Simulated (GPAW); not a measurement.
Consider CaF2 (Fluorite, Fm-3m).

```cif
data_structure
_symmetry_space_group_name_H-M 'P 1'
_symmetry_Int_Tables_number 1
_cell_length_a 3.8622
_cell_length_b 3.8622
_cell_length_c 3.8622
_cell_angle_alpha 60.000
_cell_angle_beta 60.000
_cell_angle_gamma 60.000
_cell_volume 40.74
loop_
_atom_site_label
_atom_site_type_symbol
_atom_site_fract_x
_atom_site_fract_y
_atom_site_fract_z
_atom_site_occupancy
Ca1 Ca 0.00000 0.00000 0.00000 1
F2 F 0.75000 0.75000 0.75000 1
F3 F 0.25000 0.25000 0.25000 1
```

Absorber: atom 2, with 4 Ca at 2.37 Å (tetrahedral, site symmetry -43m). Method: GPAW, revPBE, full core hole (charged cell), 18-atom cell with 6.7 Å between holes, 3×3×3 k points, dipole transitions, Gaussian full width 0.9 eV up to 4 eV, rising linearly to 3.5 eV at 25 eV.

Question: What does the F K edge look like?

Main maxima up to 24 eV above the zero (height): 1.1 eV (2.09), 2.8 eV (2.51), 7.6 eV (1.44), 10.0 eV (1.30) and 15.2 eV (0.95). A K edge sees empty p states on the absorber. The total-energy difference plus the lowest empty eigenvalue puts the zero at 696.76 eV. One term is added: -9.97 eV, since the hole is spin-paired here and a spin-polarised one costs that much less in the free atom (computed apart). The photon energy is then 686.79 eV. The functional and the charged cell's background leave an error of a few eV in such absolute values.

The F K spectrum (energy from the lowest empty level; intensity scaled to a mean of 1 over the first 20 eV):

```csv
E (eV),intensity
-2.0,0.00
-1.0,0.00
0.0,0.07
1.0,2.06
2.0,0.98
3.0,2.42
4.0,0.48
5.0,0.49
6.0,0.69
7.0,1.20
8.0,1.33
9.0,1.06
10.0,1.30
11.0,0.97
12.0,0.73
13.0,0.69
14.0,0.82
15.0,0.95
16.0,0.92
17.0,0.91
18.0,0.90
19.0,0.81
20.0,0.66
21.0,0.52
22.0,0.44
23.0,0.46
24.0,0.62
25.0,0.89
26.0,1.19
27.0,1.43
28.0,1.52
29.0,1.48
```

The mesh is coarse (0.38 Å⁻¹ between points), so small maxima may be mesh ripples. The structure is a published determination, not relaxed.

Run times and hardware (GPAW, revPBE, CaF2, cutoff 500 eV), all on 4 MPI ranks of Arm Neoverse V2, shared host:

| run | atoms | k-mesh | spectrum's k-mesh | empty bands | core hole | wall time |
| --- | --- | --- | --- | --- | --- | --- |
| SCF | 3 | 8×8×8 | – | – | – | 4 s |
| core-level spectrum | 18 | 3×2×3 | 3×3×3 | 148 | FCH | 2.5 min |

[Banner, clock and machine lines of the logs are left out without a mark of their own.]

[Logs are printed without paths, hosts, clocks, repeated set-up lines and the standing remarks that a program may print on its own settings, such as how far it seeks lower states.]

[Hosts, paths, dates, database ids (printed as entryN), source tags and the programs' standing remarks are cut or masked in the printed files.]

[Lists of maxima count a maximum above −3 eV only where it reaches 4 % of the highest in the window and stands out from its surroundings by 2 % of it (1.5 % where it reaches 55 %); shoulders and weaker maxima are passed over, and of the rest the first, up to two pre-edge ones and the few strongest are named.]
